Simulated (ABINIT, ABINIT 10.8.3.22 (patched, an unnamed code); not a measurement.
# AlN (F-43m): G0W0 with ABINIT, start to end

How does a plane-wave GW calculation on AlN (F-43m) run from the first input to the gap?

Main program and level: ABINIT 10.8.3.22 (patched build); PBE and many-body steps on it, plane waves.

## (1) The structure

Symmetry: F-43m, No. 216, cubic system. Conventional cell: a = 4.368 Å, b = 4.368 Å, c = 4.368 Å, α = 90.00°, β = 90.00°, γ = 90.00°. Nearest to Al lie 4 N at 1.89 Å. Nearest to N lie 4 Al at 1.89 Å. Farther neighbours and most contacts between anions are not listed.

The cell and positions are those that the Materials Project relaxed with its own functionals (PBE, PBE+U or r2SCAN), kept fixed. This is not the form that AlN usually takes at ambient conditions.

## (2) Ground state

This step: ABINIT 10.8.3.22 (patched build); DFT, PBE, plane waves, norm-conserving pseudopotentials.

The ground-state density comes first.

run.abi reads:

```
acell 3*1.0 Angstrom
rprim 
  -0.000000000000 2.183993559600 2.183993559600
  2.183993559600 -0.000000000000 2.183993559600
  2.183993559600 2.183993559600 -0.000000000000
ntypat 2
znucl 13 7
natom 2
typat 1 2
xred 
  0.000000000000 0.000000000000 0.000000000000
  0.750000000000 0.750000000000 0.750000000000
pp_dirpath "pseudos"
pseudos "Al.upf, N.upf"
ecut 36
ngkpt 8 8 8
nshiftk 1
shiftk 0 0 0
kptopt 1
chksymbreak 0
nband 9
occopt 1
tolvrs 1e-10
nstep 60
prtwf 0
optforces 0
optstress 0
indata_prefix "in"
outdata_prefix "out"
tmpdata_prefix "tmp"
```

Command:

```sh
> abinit run.abi > log
```

Numbers of over 12 decimals in the logs are rounded to 6 here.

What it wrote:

```text
.Version 10.8.3.22 of ABINIT. v10.8.2 released Aug 2026.

 Symmetries : space group F-4 3 m (#216); Bravais cF (face-center cubic)
================================================================================
 Values of the parameters that define the memory need of the present run
     intxc =       0    ionmov =       0      iscf =       7    lmnmax =       6
     lnmax =       6     mgfft =      32  mpssoang =       3    mqgrid =    3001
     natom =       2  nloc_mem =       1    nspden =       1   nspinor =       1
    nsppol =       1      nsym =      24    n1xccc =    2501    ntypat =       2
    occopt =       1   xclevel =       2
-    mband =           9        mffmem =           1         mkmem =          29
       mpw =        1475          nfft =       32768          nkpt =          29
================================================================================
  Rough estimation (10% accuracy) of disk space for files :
================================================================================

--------------------------------------------------------------------------------
------------- Echo of variables that govern the present computation ------------
--------------------------------------------------------------------------------
 -outvars: echo values of preprocessed input variables --------
            acell      1.8897261259E+00  1.8897261259E+00  1.8897261259E+00 Bohr

      chksymbreak           0
             ecut      3.60000000E+01 Hartree
-          fftalg         112

              ixc     -101130
              kpt      0.00000000E+00  0.00000000E+00  0.00000000E+00
                       1.25000000E-01  0.00000000E+00  0.00000000E+00
                       2.50000000E-01  0.00000000E+00  0.00000000E+00
                       3.75000000E-01  0.00000000E+00  0.00000000E+00
                       5.00000000E-01  0.00000000E+00  0.00000000E+00
                       1.25000000E-01  1.25000000E-01  0.00000000E+00
                       2.50000000E-01  1.25000000E-01  0.00000000E+00
                       3.75000000E-01  1.25000000E-01  0.00000000E+00
                       5.00000000E-01  1.25000000E-01  0.00000000E+00
   [... 18 further rows ...]
                      -3.75000000E-01  5.00000000E-01  1.25000000E-01
                      -2.50000000E-01  5.00000000E-01  2.50000000E-01
         kptrlatt        8    0    0      0    8    0      0    0    8
          kptrlen      4.66933685E+01
P           mkmem          29
            natom           2
            nband           9
            ngfft          32      32      32
             nkpt          29
            nstep          60
             nsym          24
           ntypat           2
              occ      2.000000  2.000000  2.000000  2.000000  0.000000  0.000000
[...]
optforces           0
        optstress           0
            prtwf           0
            rprim     -0.0000000000E+00  2.1839935596E+00  2.1839935596E+00
[...]
spgroup         216

           tolvrs      1.00000000E-10

             xred      0.0000000000E+00  0.0000000000E+00  0.0000000000E+00
[...]
znucl       13.00000    7.00000

================================================================================

 chkinp: Checking input parameters for consistency.

================================================================================
== DATASET  1 ==================================================================
-   mpi_nproc: 1, omp_nthreads: -1 (-1 if OMP is not activated)

--- !DatasetInfo
iteration_state: {dtset: 1, }
dimensions: {natom: 2, nkpt: 29, mband: 9, nsppol: 1, nspinor: 1, nspden: 1, mpw: 1475, }
cutoff_energies: {ecut:  36.0, pawecutdg:  -1.0, }
electrons: {nelect:   8.00000000E+00, charge:   0.00000000E+00, occopt:   1.00000000E+00, tsmear:   1.00000000E-02, }

 Real(R)+Recip(G) space primitive vectors, cartesian coordinates (Bohr,Bohr^-1):
 R(1)=  0.0000000  4.1271497  4.1271497  G(1)= -0.1211490  0.1211490  0.1211490
 R(2)=  4.1271497  0.0000000  4.1271497  G(2)=  0.1211490 -0.1211490  0.1211490
 R(3)=  4.1271497  4.1271497  0.0000000  G(3)=  0.1211490  0.1211490 -0.1211490
 Unit cell volume ucvol=  1.4059849E+02 bohr^3
 Angles (23,13,12)=  6.00000000E+01  6.00000000E+01  6.00000000E+01 degrees

 getcut: wavevector=  0.0000  0.0000  0.0000  ngfft=  32  32  32
         ecut(hartree)=     36.000   => boxcut(ratio)=   2.02987

--- Pseudopotential description ------------------------------------------------
- Al Generated using ONCVPSP code by D. R. Hamann
- 13.00000   3.00000  171031                  znucl, zion, pspdat
12 -101130 2 -1 1876                          pspcod,pspxc,lmax,lloc,mmax
     nproj     2     2     2
  pspatm : epsatm=    4.08140545
         --- l  ekb(1:nproj) -->
[...]
pspatm: atomic psp has been read  and splines computed

- N Generated using ONCVPSP code by D. R. Hamann
-  7.00000   5.00000  171031                  znucl, zion, pspdat
12 -101130 1 -1 1058                          pspcod,pspxc,lmax,lloc,mmax
     nproj     2     2     0
  pspatm : epsatm=    5.20977870
         --- l  ekb(1:nproj) -->
[...]
1   -4.293905   -1.006988
 pspatm: atomic psp has been read  and splines computed

   7.43294732E+01                                ecore*ucvol(ha*bohr**3)
--------------------------------------------------------------------------------

_setup2: Arith. and geom. avg. npw (full set) are    1449.447    1449.423

================================================================================

--- !BeginCycle
iteration_state: {dtset: 1, }
solver: {iscf: 7, nstep: 60, nline: 4, wfoptalg: 0, }
tolerances: {tolvrs: 1.00E-10, }

     iter   Etot(hartree)      deltaE(h)  residm     vres2
 ETOT  1  -12.634092342631    -1.263E+01 1.154E-01 5.062E+02
 ETOT  2  -12.674579766554    -4.049E-02 1.118E-02 3.909E+02
 ETOT  3  -12.792254021089    -1.177E-01 3.968E-03 7.560E-01
 ETOT  4  -12.792395939617    -1.419E-04 2.268E-03 1.058E-02
 ETOT  5  -12.792396619737    -6.801E-07 1.683E-04 5.916E-04
 ETOT  6  -12.792396656975    -3.724E-08 2.226E-04 2.127E-06
 ETOT  7  -12.792396657092    -1.170E-10 1.632E-05 4.114E-07
 ETOT  8  -12.792396657207    -1.152E-10 2.316E-05 3.147E-09
 ETOT  9  -12.792396657208    -7.621E-13 1.662E-06 3.158E-10
 ETOT 10  -12.792396657208    -1.421E-14 2.539E-06 1.021E-11

 At SCF step   10       vres2   =  1.02E-11 < tolvrs=  1.00E-10 =>converged.

--- !ResultsGS
iteration_state: {dtset: 1, }
comment   : Summary of ground state results
lattice_vectors:
- [ -0.0000000,   4.1271497,   4.1271497, ]
- [  4.1271497,  -0.0000000,   4.1271497, ]
- [  4.1271497,   4.1271497,  -0.0000000, ]
lattice_lengths: [   5.83667,    5.83667,    5.83667, ]
lattice_angles: [ 60.000,  60.000,  60.000, ] # degrees, (23, 13, 12)
lattice_volume:   1.4059849E+02
convergence: {deltae: -1.421E-14, res2:  1.021E-11, residm:  2.539E-06, diffor:  0.000E+00, }
etotal    :  -1.27923967E+01
entropy   :   0.00000000E+00
fermie    :   1.89575042E-01
cartesian_stress_tensor: null
pressure_GPa: null
xred      :
- [  0.0000E+00,   0.0000E+00,   0.0000E+00, Al]
- [  7.5000E-01,   7.5000E-01,   7.5000E-01,  N]
cartesian_forces: null
force_length_stats: {min: null, max: null, mean: null, }

 Integrated electronic density in atomic spheres:
 ------------------------------------------------
 Atom  Sphere_radius  Integrated_density
    1        2.00000          1.10832935
    2        2.00000          5.38580503
================================================================================

 ----iterations are completed or convergence reached----

 Mean square residual over all n,k,spin=   11.386E-09; max=  25.386E-07
 reduced coordinates (array xred) for    2 atoms
       0.000000000000      0.000000000000      0.000000000000
       0.750000000000      0.750000000000      0.750000000000
 rms dE/dt=  0.0000E+00; max dE/dt=  0.0000E+00; dE/dt below (all hartree)
    1       0.000000000000      0.000000000000      0.000000000000
    2       0.000000000000      0.000000000000      0.000000000000

 cartesian coordinates (angstrom) at end:
    1      0.000000     0.000000     0.000000
    2      3.275990     3.275990     3.275990
 length scales=  1.889726125908  1.889726125908  1.889726125908 bohr
              =  1.000000000000  1.000000000000  1.000000000000 angstroms
 prteigrs : about to open file out_EIG
 Fermi (or HOMO) energy (hartree) =   0.18958   Average Vxc (hartree)=  -0.39437
 Eigenvalues (hartree) for nkpt=  29  k points:
 kpt#   1, nband=  9, wtk=  0.00195, kpt=  0.0000  0.0000  0.0000 (reduced coord)
  -0.36046    0.18958    0.18958    0.18958    0.34363    0.65223    0.65223    0.65223
   0.84170
 prteigrs : prtvol=0 or 1, do not print more k-points.

--- !EnergyTerms
iteration_state     : {dtset: 1, }
comment             : Components of total free energy in Hartree
kinetic             :  8.18806009915904E+00
hartree             :  2.82096206911134E+00
xc                  : -4.24885300507605E+00
Ewald energy        : -1.08999795989279E+01
psp_core            :  5.28664802613182E-01
local_psp           : -8.51484725719229E+00
non_local_psp       : -6.66403766895539E-01
total_energy        : -1.27923966572082E+01
total_energy_eV     : -3.48098846451088E+02
band_energy         :  3.20550667472737E-02

== END DATASET(S) ==============================================================
================================================================================

 -outvars: echo values of variables after computation  --------
           etotal     -1.2792396657E+01
            nband           9
             nkpt          29
          spgroup         216
 [... the other variables as echoed above ...]

 Calculation completed.
```

Run time: 14 s. Hardware: 1 MPI rank of Intel Xeon Platinum 8259CL at 2.50GHz (Skylake/Cascade Lake), shared host; peak memory 0.07 GiB.

Numbers from this step:

- total energy: -348.0988 eV
- gap: 3.325 eV
- k of the valence top: 0, 0, 0
- k of the conduction bottom: 0.5, 0.5, 0
- least direct gap: 4.192 eV

The gap is indirect, with the least direct gap 0.87 eV higher.

(Continued in part 2 of 3.)

[Paths, hosts, dates, memory and timing lines, banners, echoed tables and standing remarks are left out of the program output.]

[Logs are printed without paths, hosts, clocks, repeated set-up lines and the standing remarks that a program may print on its own settings, such as how far it seeks lower states.]

[Runs of the session that timed out or met a known fault of the program may be left out.]

[Hosts, paths, dates, database ids (printed as entryN), source tags and the programs' standing remarks are cut or masked in the printed files.]

[G0W0 gaps are taken among the corrected bands and points alone; a level outside them can change the order at an edge.]

[Where the unnamed code stands beside ABINIT at settings called matched, ABINIT's density can come from a denser mesh and the files from another edition; pairs whose starting gaps differed by over 0.03 eV were left out, so agreement reads better than it is.]
